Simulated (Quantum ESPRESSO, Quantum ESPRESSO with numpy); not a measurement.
# What limits the mobility in BeS, part 2 of 2

Wanted: Fröhlich constants, polaron energies and a first estimate of mobilities in BeS. The cell was relaxed beforehand at this level; its volume lies 3.3 % under that of the starting entry.

Quantum ESPRESSO 7.5; DFT LDA, scalar-relativistic, plane waves, PseudoDojo norm-conserving pseudopotentials.

So far, mean eps_0 (ions relaxed, fixed cell): step 6 (modes, infrared intensities and the static constant) 7.18.

The database entry behind the starting cell differs from later determinations by our own check (0.1 to 0.3 % short, probably kX units), so it need not match the best structure at ambient conditions.

## (8) Models fed with these numbers

The masses and dielectric data now enter closed formulas: Feynman's polaron for polar coupling, and, with the potentials and the stiffness, relaxation times for acoustic, polar and impurity scattering.

This step: DFT LDA, scalar-relativistic, plane waves, PseudoDojo norm-conserving pseudopotentials (Quantum ESPRESSO with numpy post-processing).

Numbers from this step:

```
electron hydrogenic level          : 93 meV, effective-mass donor or acceptor, conductivity mass and static constant
electron bohr radius               : 10.8 Å
hole hydrogenic level              : 156 meV, effective-mass donor or acceptor, conductivity mass and static constant
hole bohr radius                   : 6.42 Å
Fröhlich estimate of the gap shift : -75.2 meV, zero-point, weak-coupling estimate
Wannier exciton binding            : 101, 58.3 meV, with eps_inf and with eps_static
```

Parabolic valleys; elastic rates added, polar scattering with in-scattering (Rode's ladder). Electrons at 300 K, model:

```csv
n = N_ionised (cm^-3),mobility (cm²/Vs),|S| (uV/K),conductivity (S/cm),power factor (uW/cm K²)
1.00e15,869,1016,0.139,0.144
1.00e16,783,824,1.25,0.851
1.00e17,534,640,8.56,3.51
1.00e18,250,460,40,8.47
1.00e19,139,265,223,15.7
1.00e20,94.9,98,1520,14.7
```

Parabolic valleys; elastic rates added, polar scattering with in-scattering (Rode's ladder). Holes at 300 K, model:

```
n = N_ionised (cm^-3)  mobility (cm²/Vs)  |S| (uV/K)  conductivity (S/cm)  power factor (uW/cm K²)
              1.00e15                237        1128                0.038                   0.0483
              1.00e16                226         933                0.362                    0.315
              1.00e17                185         745                 2.97                     1.65
              1.00e18                110         566                 17.6                     5.64
              1.00e19               57.5         379                 92.1                     13.2
              1.00e20               48.1         176                  770                     23.7
```

Isotropic Froehlich model, one effective LO mode; binding, v, w, mass and radius near 0 K, while the mobility takes v and w at 300 K. Polarons, by row:

```
 carrier  Froehlich alpha  alpha hw (meV)  Feynman binding energy (meV)     v     w  model mass v²/w² (band masses)  radius (Å)  Hellwarth mobility at 300 K (cm²/Vs)
electron            0.348            29.4                          29.6  2.98   2.9                            1.06        46.6                                   502
    hole            0.543            45.8                          46.3     3  2.88                            1.09        23.8                                   184
```

300 K, model. Mobility against carriers; values in cm²/Vs:

```csv
carriers (cm^-3),"electron, mobility","hole, mobility"
1.0e15,869,237
1.0e16,783,226
1.0e17,534,185
1.0e18,250,110
1.0e19,139,57.5
1.0e20,94.9,48.1
```

Models at n = N_ionised = 1e16 cm^-3; no intervalley or optical deformation scattering. Electron mobility against temperature; values in cm²/Vs:

```
temperature (K)  Hellwarth polaron  acoustic  polar optical  impurity  total
            100              1.3e5     13200          1.1e6      6030   3190
            150               7400      7170          44800      9520   2770
            200               1860      4660           8610     13300   1910
            300                502      2540           1490     21700    783
            400                268      1650            580     30900    390
            500                185      1180            320     40900    238
            700                121       711            163     62600    129
```

Models at n = N_ionised = 1e16 cm^-3; no intervalley or optical deformation scattering. Hole mobility against temperature; values in cm²/Vs:

```
temperature (K)  Hellwarth polaron  acoustic  polar optical  impurity  total
            100              49000      2400          4.4e5      4760   1180
            150               2720      1310          17100      7670    832
            200                683       848           3290     10900    536
            300                184       461            571     18000    226
            400               98.5       300            222     25800    118
            500               68.2       214            122     34300   74.3
            700               44.7       129           62.2     53000     41
```

Formulas: α = (e²/4πε₀ħ)(1/ε∞ − 1/ε₀)√(m/2ħω) with the density-of-states mass of one valley; Feynman's variational v and w at temperature (Ōsaka), with Hellwarth's mobility on the conductivity mass; acoustic rate ∝ D² kT g(E)/C; Brooks–Herring impurities; elastic rates added at each energy, and the polar term solved with its in-scattering on Rode's ladder of energies E ± ħω; hydrogenic level 13.6 eV · m/ε₀² on the conductivity mass. The relaxation-time rows were computed again from the same inputs, since a first pass had left out the in-scattering and read low.

The models took:

| Item | Value |
| --- | --- |
| masses from | DFT LDA, scalar-relativistic, plane waves, PseudoDojo norm-conserving pseudopotentials  |
| coupling from | DFT LDA, scalar-relativistic, plane waves, PseudoDojo norm-conserving pseudopotentials  |
| ε∞ | 5.467  |
| ε static | 7.185  |
| LO energy | 84.36 meV, effective (Hellwarth-Biaggio B) |
| longitudinal modulus | 198.7 GPa |
| potential reference | deepest semicore band  |
| electron DOS mass | 0.393 m_e, one valley and band |
| electron conductivity mass | 0.353 m_e |
| electron valleys or bands | 3  |
| electron deformation potential | 7.42 eV (0.5 at least) |
| hole DOS mass | 0.957 m_e, one valley and band |
| hole conductivity mass | 0.592 m_e |
| hole valleys or bands | 3  |
| hole deformation potential | 6.89 eV (0.5 at least) |

## (9) What came out

| Property | Result |
| --- | --- |
| electron polaron | α = 0.348, binding 29.6 meV, Hellwarth mobility (polar modes) 502 cm²/Vs at 300 K |
| hole polaron | α = 0.543, binding 46.3 meV, Hellwarth mobility (polar modes) 184 cm²/Vs at 300 K |
| electron mobility, model, 300 K, 1e17 cm⁻³ | 534 cm²/Vs |
| hole mobility, model, 300 K, 1e17 cm⁻³ | 185 cm²/Vs |
| electron hydrogenic level | 93 meV, effective-mass donor or acceptor, conductivity mass and static constant |
| electron bohr radius | 10.8 Å |
| hole hydrogenic level | 156 meV, effective-mass donor or acceptor, conductivity mass and static constant |
| hole bohr radius | 6.42 Å |
| Fröhlich estimate of the gap shift | -75.2 meV, zero-point, weak-coupling estimate |
| Wannier exciton binding | 101, 58.3 meV, with eps_inf and with eps_static |

The relaxation-time mobilities include in-scattering, computed again from the inputs after a first pass without it. Both carriers couple weakly to the polar modes (α under 1), and a band picture holds. The continuum model cannot tell whether a carrier traps itself on a few atoms, as holes do in many halides and oxides. Two models stand side by side: the polaron model dresses the carrier and counts polar modes alone, while the relaxation-time model keeps the bare mass and adds acoustic and impurity scattering, so their mobilities need not agree. Hellwarth's formula also reads low where kT is well under the phonon energy, by about 3kT/2ħω. For electrons at 300 K and 1e16 cm⁻³ the polar optical scattering limits the model's mobility. For holes at 300 K and 1e16 cm⁻³ the acoustic scattering limits the model's mobility. These are closed-form models on parabolic, isotropic bands, good for trends. They leave out intervalley, optical deformation and piezoelectric scattering, so where polar coupling is weak the mobilities can be several times too high, for holes up to ten times. Semilocal functionals usually give gaps that are too small, and light masses that are too light along with them. Without spin–orbit coupling the valence top is threefold; the coupling would split off one band and change the heavy-hole masses.

Measured cost of this study's runs, whether or not they are used above (LDA, BeS, 2 atoms, cutoff 88 Ry), on shared hosts:

| program | run | k-mesh | hardware | runs | wall time |
| --- | --- | --- | --- | --- | --- |
| Quantum ESPRESSO's pw.x | SCF | 8×8×8 | 4 MPI ranks of Arm Neoverse V2 | 1 | 3.7 s |
| Quantum ESPRESSO's pw.x | bands at fixed density | – | 4 MPI ranks of Arm Neoverse V2 | 1 | 11 s |
| Quantum ESPRESSO's ph.x | phonons by linear response | 8×8×8 | 4 MPI ranks of Arm Neoverse V2 | 1 | 42 s |
| Quantum ESPRESSO's dynmat.x | zone-centre modes, IR and Raman | 8×8×8 | 1 thread of Arm Neoverse V2 | 2 | 0.51 to 0.52 s each |

Each time is that of one step. Some steps read the files of earlier runs, which need not all be listed here.

[Launcher and loader lines and one remark on files are left out of these logs.]

[Logs are printed without paths, hosts, clocks, repeated set-up lines and the standing remarks that a program may print on its own settings, such as how far it seeks lower states.]

[Hosts, paths, dates, database ids (printed as entryN), source tags and the programs' standing remarks are cut or masked in the printed files.]
